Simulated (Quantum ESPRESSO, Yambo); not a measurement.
# BaO2 (Cmmm): one start, several treatments of the self-energy, part 2 of 2

How much does the gap of BaO2 (Cmmm) depend on the approximation to the self-energy?

Quantum ESPRESSO 7.5 and Yambo 5.3.0; LDA and many-body steps on it, plane waves. Known limits of the many-body steps: not at the basis limit; no spin-orbit coupling; coarse k mesh.

So far. Step 2 (Empty states on the mesh, 4×4×4 mesh, 178 bands): On this mesh the gap is 2.208 eV. Step 4 (G0W0, Godby-Needs plasmon pole): The gap on the mesh goes from 2.21 eV to 4.03 eV, a correction of +1.82 eV.

## Step 5: One-shot COHSEX

This step: one-shot COHSEX on LDA, plane waves, norm-conserving pseudopotentials.

The input, gw4.in:

```
HF_and_locXC
gw0
dyson
cohsex
em1s
rim_cut
RandQpts= 1000000
RandGvec= 1 RL
EXXRLvcs= 72 Ry
VXCRLvcs= 288 Ry
Chimod= "HARTREE"
% BndsRnXs
 1 | 79 |
%
NGsBlkXs= 8.5 Ry
% LongDrXs
 1 | 1 | 1 |
%
% GbndRnge
 1 | 79 |
%
DysSolver= "n"
ExtendOut
% QPkrange
 21 | 21 | 10 | 13 |
 1 | 1 | 10 | 13 |
%
```

On the command line:

```sh
> OMP_NUM_THREADS=1 mpirun -n 4 yambo -F gw4.in -J gw4 -C gw4 > gw4.log
```

The program printed:

```text
 Yambo, version 5.3.0

 [02] CORE Variables Setup
 =========================

  [... cell, symmetries and grids as in the set-up ...]

  [02.05] Energies & Occupations
  ==============================

  [X] === General ===
  [X] Electronic Temperature                        :  0.000000  0.000000 [eV K]
  [X] Bosonic    Temperature                        :  0.000000  0.000000 [eV K]
  [X] Finite Temperature mode                       : no
  [X] El. density                                   :  0.39123E+24 [cm-3]
  [X] Fermi Level                                   :  6.955501 [eV]

  [X] === Gaps and Widths ===
  [X] Conduction Band Min                           :  2.207563 [eV]
  [X] Valence Band Max                              :  0.000000 [eV]
  [X] Filled Bands                                  :  11
  [X] Empty Bands                                   :   12  178
  [X] Direct Gap                                    :  2.352642 [eV]
  [X] Direct Gap localized at k                     :  1
  [X] Indirect Gap                                  :  2.207563 [eV]
  [X] Indirect Gap between kpts                     :  21   1
  [X] Last valence band width                       :  1.303748 [eV]
  [X] 1st conduction band width                     :  1.787294 [eV]

 [03] Transferred momenta grid and indexing
 ==========================================

 IBZ Q-points                                      :  21
 BZ  Q-points                                      :   64

 K/Q-points units:
 rlu = crystal or reduced units; cc = cartesian coordinates; iku = interal k-units

 Q [ 1]         [rlu]:  0.000000  0.000000  0.000000
 Q [ 2]         [rlu]:  0.000000  0.000000  0.250000
 Q [ 3]         [rlu]:  0.000000  0.000000 -0.500000
[...]
[Hartree-Fock] === General ===
  [Hartree-Fock] Electronic Temperature             :  0.000000  0.000000 [eV K]
  [Hartree-Fock] Bosonic    Temperature             :  0.000000  0.000000 [eV K]
  [Hartree-Fock] Finite Temperature mode            : no
  [Hartree-Fock] El. density                        :  0.39123E+24 [cm-3]
  [Hartree-Fock] Fermi Level                        :  6.955501 [eV]

  [Hartree-Fock] === Gaps and Widths ===
  [Hartree-Fock] Conduction Band Min                :  2.328973 [eV]
  [Hartree-Fock] Valence Band Max                   : -0.110194 [eV]
  [Hartree-Fock] Filled Bands                       :  11
  [Hartree-Fock] Empty Bands                        :   12  178
  [Hartree-Fock] Direct Gap                         :  2.631655 [eV]
  [Hartree-Fock] Direct Gap localized at k          :  19
  [Hartree-Fock] Indirect Gap                       :  2.439168 [eV]
  [Hartree-Fock] Indirect Gap between kpts          :  20  16
  [Hartree-Fock] Last valence band width            :  5.675259 [eV]
  [Hartree-Fock] 1st conduction band width          :  5.481711 [eV]

 [08] Dyson equation: Newton solver
 ==================================

 [Newton] Sc step       :  0.100000 [eV]
 [Newton] Sc steps      :  1

  [08.01] G0W0 (COHSEX)
  =====================

  [  GW  ] Bands range     :   1  13

  QP @ state[ 1 ] K range:  1  1
  QP @ state[ 1 ] b range:  10  13
  QP @ state[ 2 ] K range:  21  21
  QP @ state[ 2 ] b range:  10  13

   Sc Empty Bands                                   : no
   Sc bands terminator                              : no
   Sx RL components                                 :   3923

   QP @ state[ 1 ] K range                          :  1  1
   QP @ state[ 1 ] b range                          :  10  13
   QP @ state[ 2 ] K range                          :  21  21
   QP @ state[ 2 ] b range                          :  10  13
   GF WF`s kind                                     : Slater exchange(X)+Perdew & Wang(C)
   Xs energies kind                                 : Slater exchange(X)+Perdew & Wang(C)
   Xs WF`s kind                                     : Slater exchange(X)+Perdew & Wang(C)

 [11] Game Over & Game summary
```

Numbers from this step:

| Property | Result |
| --- | --- |
| quasiparticle gap on the points computed | 5.097 eV |
| starting gap on the mesh | 2.208 eV |
| k of the valence top | -0.5, -0.5, -0.5 |
| k of the conduction bottom | 0, 0, 0 |
| least direct quasiparticle gap on the computed points | 5.278 eV |
| Z at the valence top | 1 |
| Z at the conduction bottom | 1 |

Against G0W0 in Yambo (4×4×4 mesh, 79 bands, screening to 115.6 eV, Godby-Needs plasmon pole), the gap moves by +1.071 eV.

## Step 6: One-shot Hartree-Fock

This step: one-shot Hartree-Fock on LDA, plane waves, norm-conserving pseudopotentials.

The input, gw5.in:

```
HF_and_locXC
rim_cut
RandQpts= 1000000
RandGvec= 1 RL
EXXRLvcs= 72 Ry
VXCRLvcs= 288 Ry
% QPkrange
 21 | 21 | 10 | 13 |
 1 | 1 | 10 | 13 |
%
```

On the command line:

```sh
> OMP_NUM_THREADS=1 mpirun -n 4 yambo -F gw5.in -J gw5 -C gw5 > gw5.log
```

The program printed:

```text
 Yambo, version 5.3.0

 [02] CORE Variables Setup
 =========================

  [... cell, symmetries and grids as in the set-up ...]

  [02.05] Energies & Occupations
  ==============================

  [X] === General ===
  [X] Electronic Temperature                        :  0.000000  0.000000 [eV K]
  [X] Bosonic    Temperature                        :  0.000000  0.000000 [eV K]
  [X] Finite Temperature mode                       : no
  [X] El. density                                   :  0.39123E+24 [cm-3]
[...]
[Hartree-Fock] Conduction Band Min                :  2.328973 [eV]
  [Hartree-Fock] Valence Band Max                   : -0.110194 [eV]
  [Hartree-Fock] Filled Bands                       :  11
  [Hartree-Fock] Empty Bands                        :   12  178
  [Hartree-Fock] Direct Gap                         :  2.631655 [eV]
  [Hartree-Fock] Direct Gap localized at k          :  19
  [Hartree-Fock] Indirect Gap                       :  2.439168 [eV]
  [Hartree-Fock] Indirect Gap between kpts          :  20  16
  [Hartree-Fock] Last valence band width            :  5.675259 [eV]
  [Hartree-Fock] 1st conduction band width          :  5.481711 [eV]

 [08] Game Over & Game summary
```

Numbers from this step:

```yaml
quasiparticle_gap_on_the_mesh: 12.78 eV
starting_gap_on_the_mesh: 2.208 eV
k_of_the_valence_top: -0.5, -0.5, -0.5
k_of_the_conduction_bottom: 0, 0, 0
least_direct_quasiparticle_gap_on_the_computed_points: 12.91 eV
```

Against G0W0 in Yambo (4×4×4 mesh, 79 bands, screening to 115.6 eV, Godby-Needs plasmon pole), the gap moves by +8.750 eV.

## Step 7: Side by side

```
                           run   mesh  bands  screening cutoff (eV)  DFT gap (eV)  gap on the mesh (eV)  direct (eV)
G0W0, Godby-Needs plasmon pole  4×4×4     79                  115.6         2.208                 4.027        4.204
               one-shot COHSEX  4×4×4     79                  115.6         2.208                 5.097        5.278
         one-shot Hartree-Fock  4×4×4      -                      -         2.208                12.776       12.908
```

## Step 8: Results

```yaml
g0w0_godby_needs_plasmon_pole: 4.027 eV
one_shot_cohsex: 5.097 eV
one_shot_hartree_fock: 12.776 eV
known_limits: not at the basis limit; no spin-orbit coupling; coarse k mesh
```

One-shot COHSEX: +1.071 eV against G0W0, Godby-Needs plasmon pole. One-shot Hartree-Fock: +8.750 eV against G0W0, Godby-Needs plasmon pole. Bare exchange alone opens the gap to 12.78 eV; against G0W0, correlation takes back 8.75 eV. Static COHSEX lies above G0W0: it lacks the factor Z and overstates the Coulomb hole of the filled states. Bands and cutoff are finite, so the gap is not at the basis limit. The miss can reach some tenths of an eV and take either sign; the mesh is an error of its own. The 4×4×4 mesh is coarse for this cell, which bears on the long-range parts of exchange and screening. The many-body steps are scalar-relativistic: spin-orbit coupling is not in them.

[Paths, hosts, dates, memory and timing lines, banners, echoed tables and standing remarks are left out of the program output.]

[Logs are printed without paths, hosts, clocks, repeated set-up lines and the standing remarks that a program may print on its own settings, such as how far it seeks lower states.]

[Runs of the session that timed out or met a known fault of the program may be left out.]

[Hosts, paths, dates, database ids (printed as entryN), source tags and the programs' standing remarks are cut or masked in the printed files.]
